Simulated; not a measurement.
# Formation energy and levels of the substitutional impurity Sb_S in FeAsS (P2_1/c), part 2 of 2

Charge states of Sb_S in FeAsS (P2_1/c), set against the band edges. Model: a cell of 24 host atoms with 1 S taken out and 1 Sb put in.

Place-levels on LDA runs: charge-transition levels and formation energies with image-charge correction and potential alignment at the atomic sites; PAW set soft_1.

So far. Step 3 (Placing the levels, LDA, a 2×2×2 shifted mesh): Under LDA the gap is 0.79 eV, (+1/0) -0.04 (outside the gap), (0/−1) 0.12 eV.

## Step 5: Placing the levels, LDA, cutoff 200

The energy is taken again at a 2×2×2 shifted mesh, on the same structure.

qm1.s0/input.yaml

```yaml
crystal:
  checkpoint: "../qm1.relax.run"
  host: checkpoint
total_charge: -1
basis:
  ecutwfc: 200
  xc_grid: 2
hamiltonian:
  xc: lda
  pseudopotentials: { kind: paw, paw: { folder: soft_1 }, xc_functional: pbe }
kpoints:
  mp_grid: { grid: [2, 2, 2], shift: [0.5, 0.5, 0.5] }
scf:
  occupations: { method: fermi_dirac, width: 0.01 }
  max_iter: 60
output:
  forces: true
  eigenvalues: true
  charged_corrections:
    epsilon: [[21.97, 0.0, -0.06], [0.0, 24.24, 0.0], [-0.06, 0.0, 22.15]]
    static_epsilon: [[32.93, 0.0, -0.44], [0.0, 35.91, 0.0], [-0.44, 0.0, 34.34]]
    defect_position: [0.518712, 0.804266, 0.347379]
checkpoint:
  write: "../qm1.s0.run"
  compress: false
  write_wavefunctions: false
  write_every: 100000
```

Elapsed: 11 s, on 4 threads of Arm Neoverse N1, shared host; peak memory 0.72 GiB.

levels.s0.yaml

```yaml
host:
  run: host.s0.run
  levels_from: { run: edges.s0.run }
states: [qm1.s0.run, q0_M1.s0.run, qp1.s0.run, qm1_M2.s0.run, qp1_M2.s0.run]
geometry_from:
  qm1.s0.run: qm1.relax.run
  q0_M1.s0.run: q0_M1.relax.run
  qp1.s0.run: qp1.relax.run
  qm1_M2.s0.run: qm1_M2.relax.run
  qp1_M2.s0.run: qp1_M2.relax.run
  host.s0.run: host.relax.run
```

Launch:

```bash
$ dft place-levels levels.s0.yaml -- --threads 4 --pin off --max-ram 15073MiB
```

Numbers of over 12 decimals in the logs are rounded to 6 here.

Log:

```text
(+1/0) 0.000 eV above the valence edge (-0.148 eV without the band-filling correction), 0.236 eV under the conduction edge
(0/-1) 0.007 eV above the valence edge, 0.229 eV under the conduction edge
  edges by lda of host.levels_from (edges.s0.run), its mesh sampled to repeats of 27.72 Å (the valence edge +0.239 eV and the conduction edge -0.104 eV from those of the host's own run), gap 0.236 eV; the host is sampled to repeats of 15.78 Å
[... the lines on each state left out ...]
```

Wall time 0.37 s (4 threads).

Under LDA the gap is 0.24 eV, (+1/0) 0.00 (with band filling), (0/−1) 0.01 eV.

## Step 6: Placing the levels, LDA, cutoff 300

qm1.s1/input.yaml, as its differences from qm1.s0/input.yaml of step 5:

```diff
@@ -5,3 +5,3 @@
 basis:
-  ecutwfc: 200
+  ecutwfc: 300
   xc_grid: 2
@@ -23,3 +23,3 @@
 checkpoint:
-  write: "../qm1.s0.run"
+  write: "../qm1.s1.run"
   compress: false
```

The job ended after 18 s (4 threads; peak memory 0.96 GiB; 67 s of CPU time).

levels.s1.yaml

```yaml
host:
  run: host.s1.run
  levels_from: { run: edges.s1.run }
states: [qm1.s1.run, q0_M1.s1.run, qp1.s1.run, qm1_M2.s1.run, qp1_M2.s1.run]
geometry_from:
  qm1.s1.run: qm1.relax.run
  q0_M1.s1.run: q0_M1.relax.run
  qp1.s1.run: qp1.relax.run
  qm1_M2.s1.run: qm1_M2.relax.run
  qp1_M2.s1.run: qp1_M2.relax.run
  host.s1.run: host.relax.run
```

Launch:

```bash
$ dft place-levels levels.s1.yaml -- --threads 4 --pin off --max-ram 15073MiB
```

Log:

```text
(+1/0) 0.042 eV beneath the valence edge, in the valence band
(0/-1) 0.119 eV above the valence edge, 0.658 eV under the conduction edge
[...]
[... the lines on each state left out ...]
```

Wall time 0.38 s (4 threads).

Under LDA the gap is 0.78 eV, (+1/0) -0.04 (outside the gap), (0/−1) 0.12 eV; the stage before (LDA) gave a gap of 0.24 eV and levels within 0.11 eV of these.

## Step 7: Levels against the band edges, LDA, cutoff 520

qm1.s2/input.yaml, as its differences from qm1.s1/input.yaml of step 6:

```diff
@@ -5,3 +5,3 @@
 basis:
-  ecutwfc: 300
+  ecutwfc: 520
   xc_grid: 2
@@ -23,3 +23,3 @@
 checkpoint:
-  write: "../qm1.s1.run"
+  write: "../qm1.s2.run"
   compress: false
```

The job ended after 40 s (4 threads; peak memory 1.7 GiB).

levels.s2.yaml

```yaml
host:
  run: host.s2.run
  levels_from: { run: edges.s2.run }
states: [qm1.s2.run, q0_M1.s2.run, qp1.s2.run, qm1_M2.s2.run, qp1_M2.s2.run]
geometry_from:
  qm1.s2.run: qm1.relax.run
  q0_M1.s2.run: q0_M1.relax.run
  qp1.s2.run: qp1.relax.run
  qm1_M2.s2.run: qm1_M2.relax.run
  qp1_M2.s2.run: qp1_M2.relax.run
  host.s2.run: host.relax.run
```

Launch:

```bash
$ dft place-levels levels.s2.yaml -- --threads 4 --pin off --max-ram 15073MiB
```

Log:

```text
(+1/0) 0.037 eV beneath the valence edge, in the valence band
(0/-1) 0.119 eV above the valence edge, 0.666 eV under the conduction edge
[...]
[... the lines on each state left out ...]
```

Elapsed: 0.37 s, on 4 threads.

Under LDA the gap is 0.79 eV, (+1/0) -0.04 (outside the gap), (0/−1) 0.12 eV; the stage before (LDA) gave a gap of 0.78 eV and levels within 0.00 eV of these.

## Step 8: place-levels, LDA, cutoff 600

qm1.s3/input.yaml, as its differences from qm1.s2/input.yaml of step 7:

```diff
@@ -5,3 +5,3 @@
 basis:
-  ecutwfc: 520
+  ecutwfc: 600
   xc_grid: 2
@@ -23,3 +23,3 @@
 checkpoint:
-  write: "../qm1.s2.run"
+  write: "../qm1.s3.run"
   compress: false
```

Wall time 45 s (4 threads); peak memory 2 GiB; 2.9 min of CPU time.

levels.s3.yaml

```yaml
host:
  run: host.s3.run
  levels_from: { run: edges.s3.run }
states: [qm1.s3.run, q0_M1.s3.run, qp1.s3.run, qm1_M2.s3.run, qp1_M2.s3.run]
geometry_from:
  qm1.s3.run: qm1.relax.run
  q0_M1.s3.run: q0_M1.relax.run
  qp1.s3.run: qp1.relax.run
  qm1_M2.s3.run: qm1_M2.relax.run
  qp1_M2.s3.run: qp1_M2.relax.run
  host.s3.run: host.relax.run
```

Launch:

```bash
$ dft place-levels levels.s3.yaml -- --threads 4 --pin off --max-ram 15073MiB
```

Log:

```text
(+1/0) 0.037 eV beneath the valence edge, in the valence band
(0/-1) 0.119 eV above the valence edge, 0.666 eV under the conduction edge
[...]
[... the lines on each state left out ...]
```

It took 0.38 s on 4 threads.

Under LDA the gap is 0.79 eV, (+1/0) -0.04 (outside the gap), (0/−1) 0.12 eV; the stage before (LDA) gave a gap of 0.79 eV and levels within 0.00 eV of these.

## Step 9: place-levels, LDA, cutoff 700

qm1.s4/input.yaml, as its differences from qm1.s3/input.yaml of step 8:

```diff
@@ -5,3 +5,3 @@
 basis:
-  ecutwfc: 600
+  ecutwfc: 700
   xc_grid: 2
@@ -23,3 +23,3 @@
 checkpoint:
-  write: "../qm1.s3.run"
+  write: "../qm1.s4.run"
   compress: false
```

Run time: 57 s. Hardware: 4 threads; peak memory 2.4 GiB.

levels.s4.yaml

```yaml
host:
  run: host.s4.run
  levels_from: { run: edges.s4.run }
states: [qm1.s4.run, q0_M1.s4.run, qp1.s4.run, qm1_M2.s4.run, qp1_M2.s4.run]
geometry_from:
  qm1.s4.run: qm1.relax.run
  q0_M1.s4.run: q0_M1.relax.run
  qp1.s4.run: qp1.relax.run
  qm1_M2.s4.run: qm1_M2.relax.run
  qp1_M2.s4.run: qp1_M2.relax.run
  host.s4.run: host.relax.run
```

Launch:

```bash
$ dft place-levels levels.s4.yaml -- --threads 4 --pin off --max-ram 15073MiB
```

Log:

```text
(+1/0) 0.037 eV beneath the valence edge, in the valence band
(0/-1) 0.119 eV above the valence edge, 0.666 eV under the conduction edge
[...]
[... the lines on each state left out ...]
```

Run time: 0.39 s. Hardware: 4 threads.

Under LDA the gap is 0.79 eV, (+1/0) -0.04 (outside the gap), (0/−1) 0.12 eV; the stage before (LDA) gave a gap of 0.79 eV and levels within 0.00 eV of these.

## Step 10: Placing the levels, LDA, cutoff 800

qm1.s5/input.yaml, as its differences from qm1.s4/input.yaml of step 9:

```diff
@@ -5,3 +5,3 @@
 basis:
-  ecutwfc: 700
+  ecutwfc: 800
   xc_grid: 2
@@ -23,3 +23,3 @@
 checkpoint:
-  write: "../qm1.s4.run"
+  write: "../qm1.s5.run"
   compress: false
```

Elapsed: 66 s, on 4 threads; peak memory 2.9 GiB.

levels.s5.yaml

```yaml
host:
  run: host.s5.run
  levels_from: { run: edges.s5.run }
states: [qm1.s5.run, q0_M1.s5.run, qp1.s5.run, qm1_M2.s5.run, qp1_M2.s5.run]
geometry_from:
  qm1.s5.run: qm1.relax.run
  q0_M1.s5.run: q0_M1.relax.run
  qp1.s5.run: qp1.relax.run
  qm1_M2.s5.run: qm1_M2.relax.run
  qp1_M2.s5.run: qp1_M2.relax.run
  host.s5.run: host.relax.run
```

Launch:

```bash
$ dft place-levels levels.s5.yaml -- --threads 4 --pin off --max-ram 15073MiB
```

Log:

```text
(+1/0) 0.037 eV beneath the valence edge, in the valence band
(0/-1) 0.119 eV above the valence edge, 0.666 eV under the conduction edge
[...]
[... the lines on each state left out ...]
```

Wall time 0.4 s (4 threads).

Under LDA the gap is 0.79 eV, (+1/0) -0.04 (outside the gap), (0/−1) 0.12 eV; the stage before (LDA) gave a gap of 0.79 eV and levels within 0.00 eV of these.

## Step 11: The ladder

Levels between neighbouring charges, in eV above each run's own valence top:

|  | gap (eV) | (+1/0) | (0/−1) | CPU time a state at this stage (restarts are quicker than cold starts) |
| --- | --- | --- | --- | --- |
| LDA, 2×2×2 shifted mesh | 0.79 | -0.04 | 0.12 | 4.6 min |
| cutoff 200 eV | 0.24 | 0.00 | 0.01 | 98 s |
| cutoff 300 eV | 0.78 | -0.04 | 0.12 | 2.8 min |
| cutoff 520 eV | 0.79 | -0.04 | 0.12 | 5.6 min |
| cutoff 600 eV | 0.79 | -0.04 | 0.12 | 6.9 min |
| cutoff 700 eV | 0.79 | -0.04 | 0.12 | 8.4 min |
| cutoff 800 eV | 0.79 | -0.04 | 0.12 | 10 min |

Cost of the single points in the series (mean over the states), on Arm Neoverse N1, shared host:

| setting | threads | wall time | peak memory (GiB) | SCF cycles | plane waves |
| --- | --- | --- | --- | --- | --- |
| cutoff 200 eV | 4 | 26 s | 0.83 | 14 | 2079 |
| cutoff 300 eV | 4 | 43 s | 1.1 | 16 | 3807 |
| cutoff 520 eV | 4 | 88 s | 2.0 | 16 | 8729 |
| cutoff 600 eV | 4 | 1.8 min | 2.4 | 16 | 10897 |
| cutoff 700 eV | 4 | 2.2 min | 2.9 | 16 | 13645 |
| cutoff 800 eV | 4 | 2.7 min | 3.3 | 15 | 16743 |

## Step 12: Outcome

```
gap of the host                                                             : 0.79 eV (LDA)
level (plus 1/0)                                                            : 0.04 eV below the valence top
level (0/minus 1)                                                           : 0.12 eV above the valence top
lowest of the charges placed, just above the valence top (0.02 eV)          : 0
lowest of the charges placed, just below the conduction bottom (0.02 eV)    : −1
lowest formation energy at mid-gap of the charges run, elemental references : 2.57 eV
```

In words: Of the charges placed (−1, 0 and +1), the lowest changes at 0.12 eV (0/−1) above the valence top, in a gap of 0.79 eV. (0/−1) lies nearer to a band edge than the share of the finite-size correction in it (0.59 eV), and that correction holds for a localised charge alone. (+1/0) and (0/−1) lie 0.04 and 0.12 eV from a band edge, less than the doubt on such levels. Charges below −1 were not placed, so these runs say nothing of levels that involve them. States placed: +1 at 2 μB and 0 μB; 0 at 1 μB; −1 at 0 μB and 2 μB. Other spin states or structures, where not listed, weren't placed. Against the last setting (cutoff 800 eV) the levels differ by up to 0.11 eV at cutoff 200 eV, 0.01 eV at cutoff 300 eV, 0.00 eV at cutoff 520 eV, 0.00 eV at cutoff 600 eV, 0.00 eV at cutoff 700 eV; coarse members of the series are not the defect's levels. Sb is taken at its element; compounds, which aren't counted here, bound the chemical potentials and would shift these formation energies. Going from one point at (¼, ¼, ¼) to a 2×2×2 shifted mesh moves the levels that carry no band-filling term by up to 0.05 eV and formation energies against the elements by up to 0.03 eV. The program doubts the alignment of potentials for at least one state, a sign that the cell is small. What this leaves open: the images are only 6.3 Å apart; LDA makes the gap too small and tends to spread out bound carriers; spin–orbit coupling, which can matter with heavy atoms, is left out; force components of up to 0.79 eV/Å remain in a run at the final settings.

[Logs are printed without paths, hosts, clocks, repeated set-up lines and the standing remarks that a program may print on its own settings, such as how far it seeks lower states.]

[Hosts, paths, dates, database ids (printed as entryN), source tags and the programs' standing remarks are cut or masked in the printed files.]

[Where a table of states has a column of steps, it counts the stored structures, which are thinned; the runs took as many ionic steps or more.]

[A defect's name tells the site on which it was built; relaxed atoms can leave that site.]

[For some hosts the program warned that the k-mesh of the response run may be too coarse for force constants and the static dielectric constant; such warnings are not shown here.]
